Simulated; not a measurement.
# K3CO, mode at Γ of 43.5i cm⁻¹, pattern of space group no. 160: energy from the parent against largest atomic shift, fitted and tested on a withheld row

System: K3CO, mode at Γ of 43.5i cm⁻¹, pattern of space group no. 160, 6 K, 2 C and 2 O in the cell. Cell as run: a = 7.238, b = 7.238, c = 7.238 Å, angles 90.0, 60.0, 60.0°, 10 atoms. From the study “K3CO (Pm-3m): a soft mode frozen in”.

Method: DFT PBEsol, scalar-relativistic, plane waves, PAW; PAW set soft_1. Settings shared by all rows: cutoff 420 eV, 6×6×6 k-mesh, Gaussian occupations, smearing width 0.02 eV. How so shallow a well moves with the k mesh was not tested. Each path keeps the symmetry of its pattern, so a lower phase may lie along a pattern not tried.

Results; the value marked ? is withheld:

```
largest atomic shift (Å)  energy from the parent (meV/atom)
                       0                              0.000
                    0.04                             -0.016
                    0.08                             -0.062
                    0.14                             -0.176
                    0.22                             -0.364
                    0.32                             -0.485
                    0.45                                  ?
                     0.6                              3.260
```

**Question.** Choose a law, fit it, and give the withheld energy from the parent (largest atomic shift = 0.45 Å).

**Law.** Measured from the parent, where it is zero, the energy is expanded in even powers of the amplitude, as for a mode whose two signs are alike. In symbols, E = c2 u² + c4 u⁴ + c6 u⁶, with energy from the parent in meV/atom.

**Fit.** Least squares on 6 rows gives c2 = -9.98211, c4 = 50.5698 and c6 = 6.42398.

```
largest atomic shift (Å)  computed      fit  computed − fit
                    0.04    -0.016  -0.0158         -0.0002
                    0.08    -0.062  -0.0618         -0.0002
                    0.14    -0.176  -0.1762          0.0002
                    0.22    -0.364  -0.3639         -0.0001
                    0.32    -0.485  -0.4850          0.0000
                     0.6     3.260   3.2600          0.0000
```

The quadratic term is negative, so the parent is unstable along this mode; the fit's minimum lies at u = 0.311 Å, 0.487 meV/atom down.

**Prediction.** At largest atomic shift = 0.45 Å the law predicts 0.1056 meV/atom. The computed value is 0.103 meV/atom, 0.0026 below the prediction. The row lies between fitted rows, so this is an interpolation. The miss is 21 times the rms residual of the fit, 0.0001.

Measured cost of this study's runs, whether or not they are used above (PBEsol, spin-polarised, K3CO, cutoff 420 eV), all on 4 threads of Arm Neoverse V1, shared host:

| run | atoms | k-mesh | runs | wall time |
| --- | --- | --- | --- | --- |
| SCF | 5 | 6×6×6 | 1 | 3.7 s |
| SCF | 10 | 6×6×6 | 41 | 5.9 to 42 s each |
| SCF | 10 | 6×6×4 | 1 | 14 s |
| SCF | 10 | 4×4×4 | 1 | 4.6 s |
| cell relaxation | 10 | 6×6×6 | 10 | 12 s to 4.8 min each |
| DFPT phonons and Raman tensors | 10 | 6×6×6 | 1 | 31 min |

[Logs are printed without paths, hosts, clocks, repeated set-up lines and the standing remarks that a program may print on its own settings, such as how far it seeks lower states.]

[Hosts, paths, dates, database ids (printed as entryN), source tags and the programs' standing remarks are cut or masked in the printed files.]
